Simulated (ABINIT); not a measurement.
## GaS (P6_3/mmc): G0W0 with ABINIT, start to end

Aim: the G0W0 gap of GaS (P6_3/mmc) on PBE, step by step.

Method: PBE and many-body steps on it, plane waves, in ABINIT 10.8.3.

**The experiments to reproduce.**

- Gap 3.05 eV: direct gap; 77 K; bulk crystal (earlier work) (quoted in “Vapor-liquid-solid growth of highly-mismatched semiconductor nanowires with high-fidelity van der Waals layer stacking”, 2022, arxiv:2211.03366).

- Gap 2.58 eV: gap from photoconductivity onset (indirect); photoconductivity spectroscopy; 300 K; bulk crystal (layered crystal grown by chemical vapour transport with I2) (“Photoelectric Properties of GaS1−xSex (0 ≤ x ≤ 1) Layered Crystals”, 2024, pmc:11054839).

- Gap 2.52 eV: optical gap from photocurrent edge; photoconductivity spectroscopy; bulk crystal (thick flake, 300-350 nm, on Au electrodes) (“Growth and Liquid-Phase Exfoliation of GaSe1−xSx Crystals”, 2022, pmc:9605154).

This is a report of a sequence of runs, with most program output left out.

### 1. The starting structure

The structure is hexagonal, space group P6_3/mmc (No. 194). The conventional cell has a = 3.585 Å, b = 3.585 Å, c = 15.500 Å, α = 90.00°, β = 90.00°, γ = 120.00°. Nearest to Ga lie 3 S at 2.34 Å and 1 Ga at 2.48 Å. Nearest to S lie 3 Ga at 2.34 Å. Farther neighbours and most contacts between anions are not listed.

The cell and positions come from the Crystallography Open Database and are kept as given unless a step says otherwise.

### 2. Ground state

This step: ABINIT 10.8.3; DFT, PBE, plane waves, norm-conserving pseudopotentials.

The ground-state density comes first.

The input, run.abi:

```
acell 3*1.0 Angstrom
rprim 
  3.585000000019 -0.000000000004 0.000000000000
  -1.792500000006 3.104701072586 0.000000000000
  0.000000000000 0.000000000000 15.500000000000
ntypat 2
znucl 31 16
natom 8
typat 1 1 1 1 2 2 2 2
xred 
  0.333333333333 0.666666666667 0.170000000000
  0.666666666667 0.333333333333 0.670000000000
  0.333333333333 0.666666666667 0.330000000000
  0.666666666667 0.333333333333 0.830000000000
  0.333333333333 0.666666666667 0.600000000000
  0.666666666667 0.333333333333 0.100000000000
  0.333333333333 0.666666666667 0.900000000000
  0.666666666667 0.333333333333 0.400000000000
pp_dirpath "pseudos"
pseudos "Ga.upf, S.upf"
ecut 45
ngkpt 6 6 2
nshiftk 1
shiftk 0 0 0
kptopt 1
chksymbreak 0
nband 62
occopt 1
tolvrs 1e-10
nstep 60
prtwf 0
optforces 0
optstress 0
indata_prefix "in"
outdata_prefix "out"
tmpdata_prefix "tmp"
```

Run with:

```bash
$ OMP_NUM_THREADS=1 mpirun -n 8 abinit run.abi > log
```

The job ended after 4.3 min (8 MPI ranks of Intel Xeon Platinum 8259CL at 2.50GHz (Skylake/Cascade Lake), shared host; peak memory 1.7 GiB).

This step gave:

| Quantity | Value |
| --- | --- |
| total energy | -28230.3388 eV |
| gap | 1.582 eV |
| k of the valence top | 0, 0, 0 |
| k of the conduction bottom | 0.5, 0, 0 |
| least direct gap | 1.644 eV |

The gap is indirect, with the least direct gap 0.06 eV higher.

### 3. Bands along the symmetry lines

The cheap functional maps the bands first; the places of the edges decide which points the dearer methods must see.

Edit run.abi of step 2 so:

```diff
@@ -21,14 +21,53 @@
 ecut 45
-ngkpt 6 6 2
-nshiftk 1
-shiftk 0 0 0
-kptopt 1
-chksymbreak 0
-nband 62
-occopt 1
-tolvrs 1e-10
-nstep 60
+iscf -2
+irdden 1
+kptopt 0
+nkpt 39
+kpt 
+  0.00000000 0.00000000 0.00000000
+  0.12500000 0.00000000 0.00000000
+  0.25000000 0.00000000 0.00000000
+  0.37500000 0.00000000 0.00000000
+  0.50000000 0.00000000 0.00000000
+  0.45833333 0.08333333 0.00000000
+  0.41666666 0.16666666 0.00000000
+  0.37500000 0.25000000 0.00000000
+  0.33333333 0.33333333 0.00000000
+  0.25000000 0.25000000 0.00000000
+  0.16666666 0.16666666 0.00000000
+  0.08333333 0.08333333 0.00000000
+  0.00000000 0.00000000 0.00000000
+  0.00000000 0.00000000 0.12500000
+  0.00000000 0.00000000 0.25000000
+  0.00000000 0.00000000 0.37500000
+  0.00000000 0.00000000 0.50000000
+  0.12500000 0.00000000 0.50000000
+  0.25000000 0.00000000 0.50000000
+  0.37500000 0.00000000 0.50000000
+  0.50000000 0.00000000 0.50000000
+  0.45833333 0.08333333 0.50000000
+  0.41666666 0.16666666 0.50000000
+  0.37500000 0.25000000 0.50000000
+  0.33333333 0.33333333 0.50000000
+  0.25000000 0.25000000 0.50000000
+  0.16666666 0.16666666 0.50000000
+  0.08333333 0.08333333 0.50000000
+  0.00000000 0.00000000 0.50000000
+  0.50000000 0.00000000 0.50000000
+  0.50000000 0.00000000 0.37500000
+  0.50000000 0.00000000 0.25000000
+  0.50000000 0.00000000 0.12500000
+  0.50000000 0.00000000 0.00000000
+  0.33333333 0.33333333 0.50000000
+  0.33333333 0.33333333 0.37500000
+  0.33333333 0.33333333 0.25000000
+  0.33333333 0.33333333 0.12500000
+  0.33333333 0.33333333 0.00000000
+istwfk *1
+nband 61
+nbdbuf 2
+tolwfr 1e-08
+nstep 40
 prtwf 0
-optforces 0
-optstress 0
+prtvol 0
 indata_prefix "in"
```

Elapsed: 5.1 min, on 8 MPI ranks; peak memory 1.6 GiB; 41 min of CPU time.

Numbers from this step:

```
gap                        : 1.582 eV
k of the valence top       : 0, 0, 0
k of the conduction bottom : 0.5, 0, 0
least direct gap           : 1.644 eV
```

The gap is 1.582 eV, as in the run before at this level.

Electronic bands along the path, in eV, zero at the top of the highest filled band:

| point | band 51 | band 52 | band 53 | band 54 | band 55 | band 56 | band 57 | band 58 |
| --- | --- | --- | --- | --- | --- | --- | --- | --- |
| Γ | -1.45 | -1.42 | -1.42 | 0.00 | 1.64 | 2.35 | 2.84 | 3.05 |
| halfway | -2.22 | -2.06 | -1.00 | -0.59 | 2.36 | 2.76 | 2.79 | 2.88 |
| M | -2.58 | -2.37 | -2.19 | -1.64 | 1.58 | 1.68 | 2.07 | 2.36 |
| halfway | -2.69 | -2.24 | -2.15 | -1.64 | 2.26 | 2.28 | 2.47 | 3.08 |
| K | -2.37 | -2.37 | -1.95 | -1.95 | 1.78 | 2.30 | 3.16 | 3.16 |
| halfway | -2.65 | -2.31 | -0.95 | -0.77 | 2.96 | 3.12 | 3.20 | 3.34 |
| Γ | -1.45 | -1.42 | -1.42 | 0.00 | 1.64 | 2.35 | 2.84 | 3.05 |
| halfway | -1.43 | -1.43 | -1.22 | -0.23 | 1.80 | 2.28 | 2.87 | 3.01 |
| A | -1.45 | -1.45 | -0.73 | -0.73 | 2.09 | 2.09 | 2.93 | 2.93 |
| halfway | -2.11 | -2.11 | -0.74 | -0.74 | 2.51 | 2.51 | 2.85 | 2.85 |
| L | -2.58 | -2.58 | -1.91 | -1.91 | 1.79 | 1.79 | 2.04 | 2.04 |
| halfway | -2.43 | -2.43 | -1.85 | -1.85 | 2.27 | 2.27 | 2.74 | 2.74 |
| H | -2.55 | -2.55 | -1.84 | -1.84 | 2.00 | 2.00 | 3.06 | 3.06 |
| halfway | -2.71 | -2.71 | -0.82 | -0.82 | 3.06 | 3.06 | 3.25 | 3.25 |
| A | -1.45 | -1.45 | -0.73 | -0.73 | 2.09 | 2.09 | 2.93 | 2.93 |
| jump to L | -2.58 | -2.58 | -1.91 | -1.91 | 1.79 | 1.79 | 2.04 | 2.04 |
| halfway | -2.60 | -2.43 | -2.11 | -1.72 | 1.62 | 1.80 | 1.98 | 2.27 |
| M | -2.58 | -2.37 | -2.19 | -1.64 | 1.58 | 1.68 | 2.07 | 2.36 |
| jump to H | -2.55 | -2.55 | -1.84 | -1.84 | 2.00 | 2.00 | 3.06 | 3.06 |
| halfway | -2.46 | -2.46 | -1.89 | -1.89 | 1.84 | 2.20 | 3.11 | 3.11 |
| K | -2.37 | -2.37 | -1.95 | -1.95 | 1.78 | 2.30 | 3.16 | 3.16 |

### 4. Empty states on the mesh, 3×3×1 mesh, 290 bands

The sums over transitions need many empty states on a uniform mesh; this step solves for them.

The input, run.abi:

```
acell 3*1.0 Angstrom
rprim 
  3.585000000019 -0.000000000004 0.000000000000
  -1.792500000006 3.104701072586 0.000000000000
  0.000000000000 0.000000000000 15.500000000000
ntypat 2
znucl 31 16
natom 8
typat 1 1 1 1 2 2 2 2
xred 
  0.333333333333 0.666666666667 0.170000000000
  0.666666666667 0.333333333333 0.670000000000
  0.333333333333 0.666666666667 0.330000000000
  0.666666666667 0.333333333333 0.830000000000
  0.333333333333 0.666666666667 0.600000000000
  0.666666666667 0.333333333333 0.100000000000
  0.333333333333 0.666666666667 0.900000000000
  0.666666666667 0.333333333333 0.400000000000
pp_dirpath "pseudos"
pseudos "Ga.upf, S.upf"
ecut 45
ngkpt 3 3 1
nshiftk 1
shiftk 0 0 0
kptopt 1
chksymbreak 0
iscf -2
irdden 1
istwfk *1
nband 290
nbdbuf 26
tolwfr 1e-09
nstep 60
prtvol 0
indata_prefix "in"
outdata_prefix "out"
tmpdata_prefix "tmp"
```

Wall time 8.1 min (8 MPI ranks); peak memory 1.1 GiB; 65 min of CPU time.

This step gave:

```
gap                                                           : 1.644 eV
k of the valence top                                          : 0, 0, 0
k of the conduction bottom                                    : 0, 0, 0
least direct gap                                              : 1.644 eV
k points computed                                             : 3
lowest point of the top converged band, above the valence top : 57.6305 eV
```

On this mesh the gap is 1.644 eV. The earlier step found 1.582 eV, so this mesh misses an edge.

### 5. Screening, 3×3×1 mesh, 264 bands, screening to 130.6 eV

The RPA dielectric matrix is built and inverted for each q.

This step: RPA screening on PBE, plane waves, norm-conserving pseudopotentials.

Edit run.abi of step 4 so:

```diff
@@ -26,10 +26,11 @@
 chksymbreak 0
-iscf -2
-irdden 1
 istwfk *1
-nband 290
-nbdbuf 26
-tolwfr 1e-09
-nstep 60
-prtvol 0
+occopt 1
+irdwfk 1
+optdriver 3
+nband 264
+ecuteps 4.8
+inclvkb 2
+awtr 1
+symchi 1
 indata_prefix "in"
```

Run time: 3 min. Hardware: 8 MPI ranks; peak memory 4.7 GiB.

Numbers from this step:

```
ε∞ with local fields, on this mesh, along the program's q direction : 9.638
the same without local fields                                       : 11.05
plasma frequency                                                    : 29.38 eV
plane waves in the screening matrix                                 : 587
```

Local fields lower ε∞ by 13 %. On a Γ-centred mesh this coarse the value itself is usually too large, while a short band sum pulls it down.

### 6. Self-energy, 3×3×1 mesh, 264 bands, screening to 130.6 eV

The self-energy is evaluated for the states that the input lists, and the levels follow from it, in one-shot runs by the linearised quasiparticle equation.

This step: G0W0 on PBE, plane waves, norm-conserving pseudopotentials.

Edit run.abi of step 5 so:

```diff
@@ -29,8 +29,15 @@
 irdwfk 1
-optdriver 3
+optdriver 4
 nband 264
+gwcalctyp 0
+ecutsigx 45
+symsigma 1
+nkptgw 1
+kptgw 
+  0.0000000000 0.0000000000 0.0000000000
+bdgw 
+  52 56
 ecuteps 4.8
-inclvkb 2
-awtr 1
-symchi 1
+irdscr 1
+ppmodel 1
 indata_prefix "in"
```

It took 24 s on 8 MPI ranks; peak memory 2.8 GiB; 3.2 min of CPU time.

Numbers from this step:

* G0W0 gap on the points computed: 2.743 eV
* starting gap on the mesh: 1.644 eV
* k of the valence top: 0, 0, 0
* k of the conduction bottom: 0, 0, 0
* Z at the valence top: 0.783
* Z at the conduction bottom: 0.797
* least direct G0W0 gap on the computed points: 2.743 eV

The gap on the mesh goes from 1.64 eV to 2.74 eV, a correction of +1.10 eV. The start differs from the 1.58 eV found before because the two sample other k points.

Limits: finite bands, cutoff and mesh; no spin-orbit coupling; coarse k mesh. v1 is the top filled band, c1 the lowest empty one. The levels before and after the correction (eV, zero at the valence-band top of each column):

|  | conduction bottom | valence top |
| --- | --- | --- |
| Kohn-Sham | 1.64 | 0.00 |
| G0W0 | 2.74 | 0.00 |

|  | level | energy (eV) |
| --- | --- | --- |
| Kohn-Sham | Γ v3-v2 | -1.424 |
| Kohn-Sham | Γ v1 | 0.000 |
| Kohn-Sham | Γ c1 | 1.644 |
| Kohn-Sham | Γ c2 | 2.345 |
| G0W0 | Γ v3-v2 | -1.505 |
| G0W0 | Γ v1 | 0.000 |
| G0W0 | Γ c1 | 2.743 |
| G0W0 | Γ c2 | 3.506 |

### 7. Where the time went

Times are wall times on 8 MPI ranks of Intel Xeon Platinum 8259CL at 2.50GHz (Skylake/Cascade Lake), shared host, good to a factor of about two.

| step | time | share | memory (GiB) |
| --- | --- | --- | --- |
| ground state | 4.3 min | 21 % | 1.7 |
| bands along the symmetry lines | 5.1 min | 25 % | 1.6 |
| empty states on the mesh | 8.1 min | 39 % | 1.1 |
| screening | 3 min | 14 % | 4.7 |
| self-energy | 24 s | 2 % | 2.8 |

### 8. What came out

```json
{"PBE gap": "1.58 eV, indirect", "G0W0 gap on the mesh": "2.74 eV", "G0W0 gap over the zone (rigid shift)": "2.68 eV", "GW settings": "3×3×1 mesh, 264 bands, screening to 130.6 eV, Godby-Needs plasmon pole", "known limits": "not at the basis limit; no spin-orbit coupling; coarse k mesh"}
```

G0W0 moves the gap on the mesh from 1.64 eV to 2.74 eV (+1.10 eV), with Z of 0.78 and 0.80 at the edges. The mesh misses the band edges by 0.06 eV in all; a rigid shift gives 2.68 eV for the zone. Local fields lower the RPA ε∞ on this mesh from 11.05 to 9.64; a Γ-centred mesh this coarse tends to raise both, most where the direct gap is narrow, while a short band sum lowers them. Only 1 of the mesh's irreducible points was corrected, so a valley elsewhere could overtake. The dearest step here is «empty states on the mesh». Against experiment, by G0W0@PBE: the direct gap of 2.74 eV lies −0.31 eV from the measured 3.05 eV (direct, 77 K, quoted 2022); the gap of 2.68 eV lies +0.10 eV from the measured 2.58 eV (transport, 300 K, 2024); the gap of 2.68 eV lies +0.16 eV from the measured 2.52 eV (optical, 2022). An exciton line or allowed optical edge lies below the quasiparticle gap by the binding energy; a forbidden edge can push the onset above it. The calculation has static nuclei and no excitons; a measured gap holds zero-point and thermal motion, which mostly lowers it. Bands and cutoff are finite, so the gap is not at the basis limit. The miss can reach some tenths of an eV and take either sign; the mesh is an error of its own. In the G0W0 run levels were corrected at 1 k point alone, so a gap called «on the mesh» is the least over those, and an edge elsewhere would be missed. A denser mesh or path gives a starting gap of 1.58 eV: the GW mesh misses a band edge, so its gaps are not the fundamental one. The 3×3×1 mesh is coarse for this cell, which bears on the long-range parts of exchange and screening. The many-body steps are scalar-relativistic: spin-orbit coupling is not in them.

[Paths, hosts, dates, memory and timing lines, banners, echoed tables and standing remarks are left out of the program output.]

[Logs are printed without paths, hosts, clocks, repeated set-up lines and the standing remarks that a program may print on its own settings, such as how far it seeks lower states.]

[Runs of the session that timed out or met a known fault of the program may be left out.]

[Hosts, paths, dates, database ids (printed as entryN), source tags and the programs' standing remarks are cut or masked in the printed files.]

[G0W0 gaps are taken among the corrected bands and points alone; a level outside them can change the order at an edge.]

[Where the unnamed code stands beside ABINIT at settings called matched, ABINIT's density can come from a denser mesh and the files from another edition; pairs whose starting gaps differed by over 0.03 eV were left out, so agreement reads better than it is.]
